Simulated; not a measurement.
# SiO2 (P3_121): Mg_i (void), q = +1, part 2 of 2

Aim: the structure, spin and electronic states of Mg_i (void) in SiO2 (P3_121) with charge +1. The model is a cell of 72 host atoms with 1 Mg put in.

Plane-wave PAW DFT, r2SCAN; relaxation and single points of a defect supercell at fixed charge in a uniform background.

So far: Starting point; Geometry, r2SCAN.

## (2) Geometry, r2SCAN (continued)

Level of this step: plane-wave PAW DFT, r2SCAN; relaxation of all atoms of a defect supercell at fixed charge in a uniform background; PAW set soft_1.

Relaxation path:

```tsv
step	energy less that of the first step (eV)	largest force component (eV/Å)
1	0.0000	5.3526
2	-2.3347	3.2953
3	-3.8879	0.4768
4	-4.2043	0.3809
5	-4.2983	0.4171
6	-4.4713	0.4463
7	-4.6525	0.3436
8	-4.7910	0.2881
9	-4.9096	0.4350
10	-5.0151	0.3715
11	-5.0446	0.5205
12	-5.0716	0.7087
13	-5.1261	0.1243
14	-5.1079	0.5093
15	-5.1450	0.1021
16	-5.1338	0.4005
17	-5.1516	0.0464
18	-5.1424	0.3240
19	-5.1539	0.0443
20	-5.1534	0.0682
21	-5.1544	0.0195
```

Relaxation steps 14, 16, 18, 20 were tried and not accepted.

The atoms that moved most (Å, from the sites as typed, ahead of the random displacement, the mean shift of all atoms taken out):

```tsv
atom	dx	dy	dz	length
Mg73	0.737	-1.358	-0.335	1.581
O44	-0.280	0.026	0.287	0.402
O59	-0.217	-0.251	-0.072	0.339
Si55	-0.186	-0.239	-0.087	0.315
O61	-0.136	-0.231	-0.121	0.294
O67	-0.018	-0.170	-0.206	0.268
O7	0.234	-0.020	-0.112	0.260
O23	0.228	-0.014	0.083	0.243
```

The largest force component ends at 0.0195 eV/Å, within the tolerance of 0.02 eV/Å. The energy fell by 5.15 eV, counted from the randomly displaced start.

Neighbours of Mg73 at the end:

```tsv
atom	distance (Å)
O59	2.034
O7	2.053
O72	2.138
O13	2.204
O24	2.577
Si55	2.736
Si1	2.783
Si39	2.786
```

## (3) Single point on the relaxed structure

The relaxed structure is kept and the sampling changed to a 2×2×2 shifted mesh. This run also reports how far each state near the gap is spread, and the spin density at the nuclei.

The sampling is now a 2×2×2 shifted mesh.

qp1_M1.point/input.yaml

```yaml
crystal:
  checkpoint: "../qp1_M1.relax.run"
  host: checkpoint
total_charge: 1
basis:
  ecutwfc: 500
  xc_grid: 2
hamiltonian:
  xc: r2scan
  pseudopotentials: { kind: paw, paw: { folder: soft_1 } }
kpoints:
  mp_grid: { grid: [2, 2, 2], shift: [0.5, 0.5, 0.5] }
magnetization:
  spin_polarized: true
  initial_magnetization: 1
  spin_locking: { lock_magnetization: hard }
scf:
  occupations: { method: fermi_dirac, width: 0.01 }
  max_iter: 100
output:
  forces: true
  eigenvalues: true
  charged_corrections:
    epsilon: [2.49, 2.49, 2.52]
    static_epsilon: [4.64, 4.64, 4.86]
    defect_position: [1.0, 0.173454, 0.083333]
  eigenstates: { localisation: true }
  populations: true
  efg: {}
  band_densities: [{ bands: [v1, v1] }, { bands: [c1, c1] }]
  write_density: true
  write_potential: true
  volumetric_format: npy
checkpoint:
  read: "../qp1_M1.relax.run"
  write: "../qp1_M1.point.run"
  compress: false
  write_wavefunctions: false
  write_every: 100000
```

Run with:

```
> dft run input.yaml --threads 4 --pin off --max-ram 15073MiB --backend cpu --events-out ev --progress --plain --runs-dir out
```

Numbers of over 12 decimals in the logs are rounded to 6 here.

Output:

```text
[...]
crystal.checkpoint: the structure is that of <dir>, a `relax` run, at its step 21: its result, under r2scan at a charge of 1 e; 73 atoms read, 0 with a starting moment; crystal.structure_sha256 for this input is
[...]
Crystal: 73 atoms, lattice volume = 908.797 Å³
Basis set: ecut = 500 eV, 23025 PW (Γ), exchange–correlation on 144×144×160 points (8 copies of the dense FFT grid, shifted against one another)
Bands: 270, of which v1, the nominal top of the filled ones, is band 197 counted from 1 (196 counted from 0)
Symmetry: 1 space group operations
[...]
k-points: 4 of 8 (time reversal used)
[...]
Stability of the state it starts from, as read at its close in the collinear treatment: not read, because the mixer in use, unlike msr1, does not test its closes by its own steps (another_mixer); its run was given moments
Starting moments: Σ|m| = 1 μB on 73 of 73 sites; this step starts from the density that it was given
[...]
SCF iter   8: F=-44652.676077 eV  HF=-44652.676077 eV  |F-HF|=1.53e-9  |Δ(HF+E_count)|=   2.54e-8  Δρ=6.65e-7 (↑6.00e-7 ↓6.65e-7)  dr2=1.56e-8  dr2_τ=1.43e-10  dr2_m=2.16e-10  M=1.000 μB ∫|m|=1.063 μB  ethr=1.88e-11  ⟨swp⟩=9.5  Hψ=13469  notcnv=0
SCF 1 converged in 8 iterations: F = -44652.676077 eV  dr2 = 1.56e-8
[...]
this state was not tested for a lower state beside it, because the mixer in use, unlike msr1, does not test its closes by its own steps (another_mixer; see scf.mixing.algorithm and scf.lower_state_search)
SCF converged after 8 iterations
Magnetization: 1.0000 μB (197.0000 up, 196.0000 down)
Absolute magnetization: 1.0616 μB (∫|ρ↑−ρ↓|, with the PAW one-centre terms)
[...]
Per-site moments (μB) at R_I (Å): [(-7.375191173069614e-6, 0.653364), (-0.000686119, 0.666802), (0.00025838, 0.655918), [... 70 left out ...]
Free energy (F): -44652.676077 eV
[...]
Internal energy: -44652.676077 eV  (E = F + TS)
E sigma→0 (E₀):  -44652.676077 eV
Fermi energy:    7.826258 (↑ 8.171537, ↓ 5.493456) eV
[...]
--- Forces (eV/Å), atoms counted from 1 ---
  atom   1  Si    -0.00187100     0.01083244    -0.00915825
  atom   2  Si     0.00524399     0.02268159     0.01729549
  [... 3 atoms left out ...]
  atom   6  O     -0.00441821    -0.01670683     0.00187654
  atom   7  O     -0.00517678     0.01176881    -0.01002870
  [... 3 atoms left out ...]
  atom  11  Si    -0.00641977     0.00199490    -0.00304390
  [... 1 atom left out ...]
  atom  13  O      0.01470704     0.00198636     0.01461440
  [... 25 atoms left out ...]
  atom  39  Si    -0.04906976    -0.03552249     0.00724381
  [... 4 atoms left out ...]
  atom  44  O      0.02082208     0.00421853    -0.03285459
  [... 9 atoms left out ...]
  atom  54  O      0.01420910    -0.00421194    -0.00351731
  [... 4 atoms left out ...]
  atom  59  O      0.01154717     0.04556710     0.00735277
  [... 13 atoms left out ...]
  atom  73  Mg     0.01560745    -0.00182919    -0.01479637
  max |Σ_I F_I| component: 1.67e-3 eV/Å
--- PAW observables at the nuclei: V_zz in 10²¹ V/m², potentials from the cell's mean, atoms counted from 1 ---
  atom   1  Si V_zz =    -3.462858   η = 0.6242   by run symmetry: allowed
            electrostatic potential = -1353.616009 V   contact ρ = 12845.270730 e/Å³   contact ρ_s (e/Å³): all electrons +0.012705, valence +0.012698
  [... 8 lines on atoms farther from the defect left out ...]
  atom   6  O  V_zz =    +9.268801   η = 0.1431   by run symmetry: allowed
[...]
atom   7  O  V_zz =    +8.795807   η = 0.4491   by run symmetry: allowed
[...]
atom  11  Si V_zz =    +2.086359   η = 0.3752   by run symmetry: allowed
[...]
atom  13  O  V_zz =    +8.365839   η = 0.5798   by run symmetry: allowed
[...]
atom  39  Si V_zz =    +2.168194   η = 0.3098   by run symmetry: allowed
[...]
atom  44  O  V_zz =    +8.420036   η = 0.2677   by run symmetry: allowed
[...]
atom  54  O  V_zz =    +8.896233   η = 0.2360   by run symmetry: allowed
[...]
atom  59  O  V_zz =    +8.662109   η = 0.0681   by run symmetry: allowed
[...]
atom  73  Mg V_zz =    +2.580494   η = 0.7300   by run symmetry: allowed
[...]
F Makov-Payne    = n/a  (the rows are of the electrons' constant alone; dft place-levels tells what screens the charge)
[...]
--- Band table (eV; the first three rows and the last of 8) ---
[...]
[... further k-points left out ...]
--- Löwdin populations: 73 sites ---
  site symbol       q [e]    m [muB]
     0     Si      2.2252     0.0038
     1     Si      2.2261     0.0095
  [... 3 atoms left out ...]
     5      O      6.7850     0.0078
     6      O      6.8680     0.0120
  [... 3 atoms left out ...]
    10     Si      2.2181     0.0022
  [... 1 atom left out ...]
    12      O      6.8464     0.0129
  [... 25 atoms left out ...]
    38     Si      2.4888     0.2981
  [... 4 atoms left out ...]
    43      O      6.7740     0.0844
  [... 9 atoms left out ...]
    53      O      6.7851     0.0046
  [... 4 atoms left out ...]
    58      O      6.8662     0.0738
  [... 13 atoms left out ...]
    72     Mg      8.5005     0.2565
  spilling = 0.013639 (of n_electrons = 393.000000)
--- Band densities, each state counted as filled ---
  window                                       electrons  max residual (eV)  cut levels
  bands: [v1, v1]                    1.000000 + 1.000000             3.8e-4           0
  bands: [c1, c1]                    1.000000 + 1.000000             4.1e-4           0
```

The job ended after 5.5 min (4 threads of Arm Neoverse V2, shared host; peak memory 6.3 GiB).

In the SCF lines HF is the Harris–Foulkes energy and dr2 the Hartree energy of the density residual, in eV; the loop may stop once dr2 is under the threshold and the program's other checks hold. Hψ counts applications of the Hamiltonian.

Under r2SCAN at a 2×2×2 shifted mesh the largest force component on this structure is 0.05 eV/Å.

From eigenstates.tsv, first k-point; energies on the run's zero. The participation number counts the atoms that a state is spread over, of 73; bands count from 0.

```tsv
spin	band	energy (eV)	occupation	participation	largest share on	share
down	190	2.129	1.00	30.6	O32	0.07
down	191	2.176	1.00	26.0	O43	0.09
down	192	2.210	1.00	22.8	O50	0.09
down	193	2.235	1.00	25.9	O4	0.07
down	194	2.331	1.00	17.8	O60	0.13
down	195	2.401	1.00	8.8	O60	0.28
down	196	8.761	0.00	11.5	Mg73	0.22
down	197	9.790	0.00	53.3	Si39	0.04
down	198	10.093	0.00	43.3	O72	0.06
down	199	10.325	0.00	51.0	O13	0.04
down	200	10.785	0.00	51.8	Mg73	0.04
up	191	2.161	1.00	26.8	O43	0.09
up	192	2.207	1.00	22.8	O40	0.09
up	193	2.227	1.00	26.0	O14	0.07
up	194	2.317	1.00	17.7	O58	0.13
up	195	2.388	1.00	8.9	O60	0.27
up	196	7.075	1.00	6.3	Mg73	0.29
up	197	9.587	0.00	51.9	Mg73	0.04
up	198	9.965	0.00	39.7	Mg73	0.07
up	199	10.221	0.00	45.3	Mg73	0.07
up	200	10.652	0.00	55.2	O34	0.04
up	201	10.884	0.00	57.5	O51	0.03
```

Under r2SCAN at the first k-point of a 2×2×2 shifted mesh, the highest filled state is spin up, spread over 6 of 73 atoms, and the lowest empty one, 1.69 eV above it, is spin down, spread over 12 of 73 atoms.

Valence electrons by atom (Löwdin), nearest atoms first, with the excess over far atoms of the same element, which can also hold differences between inequivalent host sites (the log counts sites from 0):

```tsv
atom	distance from the centre (Å)	electrons	excess
Mg73	1.58	8.501	-
O13	2.17	6.846	0.060
O6	2.26	6.785	-0.001
O54	2.33	6.785	-0.001
Si39	2.43	2.489	0.296
O7	2.49	6.868	0.082
O59	2.59	6.866	0.080
Si1	2.59	2.225	0.032
```

The largest moments in the atoms' spheres: O44 0.08, O59 0.07, Mg73 0.05, Si39 0.03, O43 0.02, O7 0.01 μB.

Contact couplings A = (2/3) μ0 ge μB gN μN ρs / (2S h), for each element's most abundant magnetic isotope:

```tsv
atom	isotope	distance from the centre (Å)	contact spin density (e/Å³)	A (MHz)
Si39	29Si	2.43	1.74	-229.0
O59	17O	2.59	2.49	-223.8
Mg73	25Mg	1.58	3.25	-131.8
O44	17O	2.74	1.15	-103.4
Si55	29Si	3.88	0.426	-56.1
O7	17O	2.49	0.383	-34.4
O43	17O	2.76	0.373	-33.5
O13	17O	2.17	0.300	-26.9
O6	17O	2.26	0.239	-21.5
O24	17O	3.64	0.217	-19.5
```

Spin density in the ab plane at fractional z = 0.083, through the centre, with atoms of O and Mg within 0.45 Å of it.

Ten even steps from '0' (0.00 e/Å³) to '9' (0.15 e/Å³), each cell a mean:
```
0000000000000000000000100000
0000000000000000000018910000
0000000000000000000017500000
0000000000000000000000000000
0000000000000000000000000000
0000000000000000000000000000
0000000000000000000000000000
0000000000000000000000000000
0000000000000000000000000000
0000000000000000000000000000
0000000000000000000000000000
0000000000000000000000000000
0000000000000000000000000000
0000000000000000000000000000
0000000000000000000000000000
0000000000000000000000000000
0000000000000000000000000000
0000000000000000000000000000
1110000000000000000000000011
3210000000000000000001001223
4310011000000000001132013455
4200010000000000000110135676
0000000000000000000000245653
0000000000000000000000112320
```
Columns run along a (9.8 Å), rows up along b (9.8 Å). Atoms in or near the plane, at fractional coordinates: O at (0.30, 0.43), O at (0.23, 0.13), O at (0.32, 0.93), O at (0.20, 0.63), O at (0.80, 0.43), O at (0.70, 0.13), O at (0.76, 0.90), O at (0.68, 0.61), Mg at (0.00, 0.01).

Electrostatic potential energy in the ab plane at fractional z = 0.083, through the centre, with atoms of O and Mg within 0.45 Å of it. With pseudopotentials it is smooth inside the atoms' cores, unlike the true potential.

Values in eV, 13 rows by 16 columns, each cell a mean:
```
-11   3   4   0 -18 -31  -3  11  11   9   5  -5 -19  -3  -3 -22
  7   8   7   3 -20 -13   7  10  11   9   6 -18 -22   2   3   4
  9   9   7   2  -5  -1   7  10  11  10   7   1   0   4   7   9
 10   9   6  -6  -7   4   9  10  10   9   4  -3   0   6   9  10
 10  10  -8 -31  -9   7   9  10  10   8 -14 -29  -2   7   9  10
 11  10  -9 -12   1   5   9  10  11   4 -25 -17   0   5   9  11
 11   9   5  -2 -10 -17   5  11  11   8   2  -5 -12 -15   6  11
 10   8   5  -3 -31 -21   6   9  10   8   4  -3 -30 -19   7  10
 10   9   8   3  -7  -2   5   9  10   9   7   3  -5   1   7  10
 10   9   6   1  -6   0   7   9  10   9   7   0  -5   2   8  10
  8   6   4 -15 -23   3   8   9  10   9   1 -22 -10   7   9  10
 -8  -2  -6 -31 -16   4   7  10  11  10 -16 -27  -3   6   8   3
-34  -7   2  -3  -3  -1   6  11  11  10   4  -2  -2   4   1 -26
```
Columns run along a (9.8 Å; values clipped at the 3rd and 97th percentile), rows up along b (9.8 Å). Atoms in or near the plane, at fractional coordinates: O at (0.30, 0.43), O at (0.23, 0.13), O at (0.32, 0.93), O at (0.20, 0.63), O at (0.80, 0.43), O at (0.70, 0.13), O at (0.76, 0.90), O at (0.68, 0.61), Mg at (0.00, 0.01).

Valence density in the ab plane at fractional z = 0.083, through the centre, with atoms of O and Mg within 0.45 Å of it. It is the smooth field of the valence electrons, not physical close to the nuclei.

Values in units of 1e0 e/Å³, 13 rows by 16 columns, each cell a mean:
```
0.8 0.1 0.1 0.3 2.4 4.7 1.1 0.1 0.0 0.0 0.1 0.9 2.3 1.0 0.3 1.9
0.1 0.1 0.1 0.5 2.6 2.2 0.3 0.0 0.0 0.1 0.3 2.3 3.0 0.6 0.1 0.1
0.0 0.0 0.1 0.3 0.4 0.2 0.1 0.0 0.0 0.0 0.2 0.6 0.4 0.1 0.1 0.0
0.0 0.0 0.2 0.8 0.8 0.2 0.0 0.0 0.0 0.0 0.2 0.6 0.4 0.1 0.0 0.0
0.0 0.1 1.6 4.4 1.5 0.2 0.0 0.0 0.0 0.2 2.4 4.0 0.9 0.1 0.0 0.0
0.0 0.3 1.7 1.9 0.4 0.2 0.1 0.0 0.1 0.7 3.6 2.5 0.4 0.2 0.1 0.0
0.0 0.1 0.2 0.3 1.4 2.4 0.6 0.1 0.1 0.2 0.4 0.4 1.4 2.2 0.6 0.1
0.0 0.0 0.1 0.9 4.5 3.4 0.4 0.0 0.0 0.1 0.1 0.9 4.2 3.1 0.3 0.0
0.0 0.0 0.1 0.5 1.0 0.4 0.1 0.0 0.0 0.0 0.1 0.5 1.0 0.4 0.1 0.0
0.0 0.0 0.1 0.2 0.5 0.3 0.1 0.0 0.0 0.0 0.1 0.3 0.5 0.2 0.1 0.0
0.1 0.1 0.3 2.2 2.8 0.5 0.1 0.0 0.0 0.1 0.7 3.0 1.6 0.2 0.1 0.1
0.4 0.2 1.2 4.7 2.4 0.3 0.1 0.0 0.0 0.2 2.4 4.1 0.9 0.2 0.1 0.1
6.5 0.4 0.5 0.7 0.4 0.6 0.4 0.1 0.0 0.2 0.6 0.5 0.3 0.3 0.2 3.9
```
Columns run along a (9.8 Å), rows up along b (9.8 Å). Atoms in or near the plane, at fractional coordinates: O at (0.30, 0.43), O at (0.23, 0.13), O at (0.32, 0.93), O at (0.20, 0.63), O at (0.80, 0.43), O at (0.70, 0.13), O at (0.76, 0.90), O at (0.68, 0.61), Mg at (0.00, 0.01).

## (4) Results

| Property | Result |
| --- | --- |
| charge | +1 |
| total moment | 1.00 μB, locked in the input |
| energy gained in the first finished relaxation of this state as set up | 5.15 eV, from the start as set up |
| largest displacement from the places given at the start | 1.58 Å |
| neighbours of Mg73 | O 2.03, O 2.05, O 2.14, O 2.20, O 2.58, Si 2.74, Si 2.78, Si 2.79 Å |
| highest filled state at the first k-point | spin up, spread over 6 of 73 atoms |
| lowest empty state at the first k-point | 1.69 eV above it, spin down, spread over 12 of 73 atoms |
| largest contact hyperfine coupling | -229 MHz (29Si, Si39) |

At charge +1 the cell relaxes by 5.15 eV from its start (a figure that depends in part on that start) in its first finished relaxation; after the last one (r2SCAN) atoms stand up to 1.58 Å from the places given at the start; at the first k-point the highest filled state is spread over 6 of 73 atoms and the lowest empty one lies 1.69 eV above it. The energy fell by 5.154 eV from the randomly displaced start; against the sites as typed, Mg73 ends farthest off, by 1.58 Å, once the mean shift is taken out. Mg73 ends 1.58 Å from where it was put, so the defect's name tells the start alone. Atoms in the farther half of the cell moved by 0.12 Å (median): the host may distort by itself, the coarse k-points may move its atoms, or the cell is too small for the defect's strain, so these moves and energies may not be those of an isolated defect. Limits: r2SCAN makes the gap too small and tends to spread out bound carriers.

[Logs are printed without paths, hosts, clocks, repeated set-up lines and the standing remarks that a program may print on its own settings, such as how far it seeks lower states.]

[Hosts, paths, dates, database ids (printed as entryN), source tags and the programs' standing remarks are cut or masked in the printed files.]

[A defect's name tells the site on which it was built; relaxed atoms can leave that site.]

[For some hosts the program warned that the k-mesh of the response run may be too coarse for force constants and the static dielectric constant; such warnings are not shown here.]
